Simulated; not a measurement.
Consider MnNi3, space group Pm-3m.

It takes space group Pm-3m (No. 221, cubic). Conventional cell: a = 3.593 Å, b = 3.593 Å, c = 3.593 Å, α = 90.00°, β = 90.00°, γ = 90.00°. Nearest to Mn lie 12 Ni at 2.54 Å. Nearest to Ni lie 4 Mn at 2.54 Å and 8 Ni at 2.54 Å. Farther neighbours are not listed.

```cif
data_structure
_symmetry_space_group_name_H-M 'P 1'
_symmetry_Int_Tables_number 1
_cell_length_a 3.5930
_cell_length_b 3.5930
_cell_length_c 3.5930
_cell_angle_alpha 90.000
_cell_angle_beta 90.000
_cell_angle_gamma 90.000
_cell_volume 46.38
loop_
_atom_site_label
_atom_site_type_symbol
_atom_site_fract_x
_atom_site_fract_y
_atom_site_fract_z
_atom_site_occupancy
Mn1 Mn 0.00000 0.00000 0.00000 1
Ni2 Ni 0.00000 0.50000 0.50000 1
Ni3 Ni 0.50000 0.00000 0.50000 1
Ni4 Ni 0.50000 0.50000 0.00000 1
```

Method: PBE; plane-wave spin-polarised DFT, collinear, PAW, self-consistent single point; PAW set soft_1. Run with cutoff 420 eV, 8×8×8 k-mesh, Fermi-Dirac occupations, smearing width 0.05 eV, search for lower states off, initial order ferro ++++, supercell matrix ([1, 0, 0], [0, 1, 0], [0, 0, 1]), start orbitals atoms, PAW set soft 1, starting moments 3.5 1 1 1 μB. The run is spin-polarised. Functional: PBE. The cell is a database entry; whether it is the phase that this substance takes at low temperature was not checked, so the results belong to this structure alone. The program's own search for lower states was off in the run that this rests on.

Predict the site moment.

The site moments add up to 5.03 μB, near the cell's 4.99 μB; the space between the atoms is polarised against them. Symmetry leaves 2 kinds of site among the 4 atoms, and equivalent atoms carry values of equal size. Of the site moment by atom, the largest in size is 3.24 μB, on Mn1.

Site moment by atom:

| atom | site moment (μB) |
| --- | --- |
| Mn1 | 3.24 |
| Ni2 | 0.60 |
| Ni3 | 0.60 |
| Ni4 | 0.60 |

The run (SCF, PBE, spin-polarised, MnNi3, 4 atoms, k-mesh 8×8×8, cutoff 420 eV) took 9.2 s on 4 threads of Intel Xeon Platinum 8259CL at 2.50GHz (Skylake/Cascade Lake), shared host.

[Logs and program files are shortened in this print: banners, set-up blocks, solver, clock and traceback lines can be left out without a mark of their own.]

[Logs are printed without paths, hosts, clocks, repeated set-up lines and the standing remarks that a program may print on its own settings, such as how far it seeks lower states.]

[Hosts, paths, dates, database ids (printed as entryN), source tags and the programs' standing remarks are cut or masked in the printed files.]

[Where a cell is said to come from a database of computed structures, the database is the Materials Project.]
